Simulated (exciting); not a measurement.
Consider CaF2 (Fluorite), space group Fm-3m.

```xyz
3
Lattice="0.0000 2.7310 2.7310 2.7310 0.0000 2.7310 2.7310 2.7310 0.0000" Properties=species:S:1:pos:R:3 pbc="T T T"
Ca    0.0000    0.0000    0.0000
F     4.0965    4.0965    4.0965
F     1.3655    1.3655    1.3655
```

Absorber: atom 2, with 4 Ca at 2.37 Å (tetrahedral, site symmetry -43m). Method: exciting, all-electron LAPW+lo, PBE, exchange and screened direct term (singlet BSE), 3×3×3 shifted k points, 20 conduction bands, |G+q| up to 3 bohr⁻¹, full RPA screening with nempty = 43, Lorentzian half width 0.45 eV.

What does the F K spectrum look like, and is there a bound core exciton?

Bound core exciton? Yes on this mesh: the first bright state (over 5 % of the brightest) lies at -1.54 eV from the Kohn–Sham onset and at -2.07 eV from the lowest bare transition of its own mesh; weaker or dark states reach down to -1.70 eV. Maxima (height): -1.5 eV (1.00), 0.3 eV (0.89), 4.9 eV (0.46), 8.0 eV (0.35), 10.3 eV (0.19), 12.6 eV (0.22) and 15.0 eV (0.19).

Energy from the Kohn–Sham onset, core level to the lowest empty state found on the meshes used; Im ε in relative units:

```csv
E (eV),Im ε
-5.5,0.02
-5.0,0.03
-4.5,0.03
-4.0,0.05
-3.5,0.07
-3.0,0.10
-2.5,0.20
-2.0,0.50
-1.5,1.00
-1.0,0.52
-0.5,0.42
0.0,0.69
0.5,0.84
1.0,0.45
1.5,0.30
2.0,0.24
2.5,0.22
3.0,0.22
3.5,0.24
4.0,0.25
4.5,0.35
5.0,0.45
5.5,0.33
6.0,0.29
6.5,0.27
7.0,0.24
7.5,0.26
8.0,0.34
8.5,0.29
9.0,0.20
9.5,0.17
10.0,0.18
10.5,0.18
11.0,0.15
11.5,0.17
12.0,0.19
12.5,0.22
13.0,0.21
13.5,0.17
14.0,0.18
14.5,0.18
15.0,0.19
15.5,0.16
16.0,0.17
16.5,0.16
17.0,0.13
17.5,0.12
18.0,0.11
18.5,0.11
19.0,0.09
19.5,0.07
20.0,0.06
20.5,0.07
21.0,0.06
21.5,0.05
22.0,0.06
```

Binding energies aren't converged on 27 k points, and fine structure above the first lines is partly noise of the mesh. The kernel cutoff is low for a compact core orbital, so the effect of exchange is a lower bound. The zero comes from the unshifted 5×5×5 ground-state mesh; it is exact only where the band minimum lies on that mesh. The Kohn–Sham onset, 658 eV, is no photon energy: the scale needs a rigid shift. Bands and screening come from semilocal DFT, whose small gap overscreens. Vibrations and energy-dependent lifetimes are left out. The structure is a published determination, not relaxed.

Measured cost of this study's runs, whether or not they are used above (exciting, PBE, LAPW, CaF2, 3 atoms), all on 1 thread of Intel Xeon at 2.80GHz (Skylake/Cascade Lake), shared host:

| run | k-mesh | empty bands | runs | wall time |
| --- | --- | --- | --- | --- |
| SCF | 5×5×5 | – | 2 | 32 to 33 s each |
| core-level BSE | 3×3×3 | 20 | 1 | 9.6 min |

Each time is that of one step. Some steps read the files of earlier runs, which need not all be listed here.

[Banner, clock and machine lines of the logs are left out without a mark of their own.]

[Logs are printed without paths, hosts, clocks, repeated set-up lines and the standing remarks that a program may print on its own settings, such as how far it seeks lower states.]

[Hosts, paths, dates, database ids (printed as entryN), source tags and the programs' standing remarks are cut or masked in the printed files.]
